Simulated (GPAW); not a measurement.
Two runs on GaN (P6_3mc).

The database entry behind the starting cell differs from later determinations by our own check (about 0.3 % short, ideal inner coordinate), so it need not match the best structure at ambient conditions.

The structure is hexagonal, space group P6_3mc (No. 186). The conventional cell has a = 3.180 Å, b = 3.180 Å, c = 5.166 Å, α = 90.00°, β = 90.00°, γ = 120.00°. Ga has 4 N at 1.94 to 1.95 Å nearest. Nearest to N lie 4 Ga at 1.94 to 1.95 Å. Farther neighbours and most contacts between anions are not listed.

```xyz
4
Lattice="3.1800 0.0000 0.0000 -1.5900 2.7540 0.0000 0.0000 0.0000 5.1660" Properties=species:S:1:pos:R:3 pbc="T T T"
Ga    0.0000    1.8360    0.0000
Ga    1.5900    0.9180    2.5830
N     0.0000    1.8360    1.9373
N     1.5900    0.9180    4.5203
```

The cell and positions come from the Crystallography Open Database and are kept as given unless a step says otherwise.

The first (GPAW, one-shot HSE06 on PBE, PAW, 6×6×4 mesh, static) moved the gap on the mesh from 2.05 eV to 3.24 eV.

**Question.** What gap does the second give (GPAW, G0W0 on PBE, PAW, 6×6×4 mesh, 188 bands, screening to 150 eV, Godby-Needs plasmon pole)?

3.53 eV, that is +0.29 eV from the first. The hybrid holds a fixed share of exchange, while G0W0 computes the screening of this system.

These stock PAW sets were not made for GW; the filled d or f shell of Ga lies in the frozen core, which bears on start and correction.

In the G0W0 run levels were corrected at 1 k point alone, so a gap called «on the mesh» is the least over those, and an edge elsewhere would be missed.

Wall times in the study that this comes from, which may hold more runs than are used here (GPAW, GaN, 4 atoms, cutoff 600 eV), all on 4 MPI ranks of Arm Neoverse V1, shared host:

| run | level | k-mesh | bands | screening cutoff | frequencies | wall time |
| --- | --- | --- | --- | --- | --- | --- |
| SCF | PBE | 9×9×6 | – | – | – | 11 s |
| states at fixed density | PBE | 6×6×4 | 416 | – | – | 35 s |
| G0W0 | PBE | 6×6×4 | 188 | 150 eV | plasmon pole | 3.7 min |
| hybrid levels | HSE06 on PBE | 6×6×4 | – | – | – | 3.9 s |

Each time is that of one step. Some steps read the files of earlier runs, which need not all be listed here.

[Paths, hosts, dates, memory and timing lines, banners, echoed tables and standing remarks are left out of the program output.]

[Logs are printed without paths, hosts, clocks, repeated set-up lines and the standing remarks that a program may print on its own settings, such as how far it seeks lower states.]

[Runs of the session that timed out or met a known fault of the program may be left out.]

[Hosts, paths, dates, database ids (printed as entryN), source tags and the programs' standing remarks are cut or masked in the printed files.]
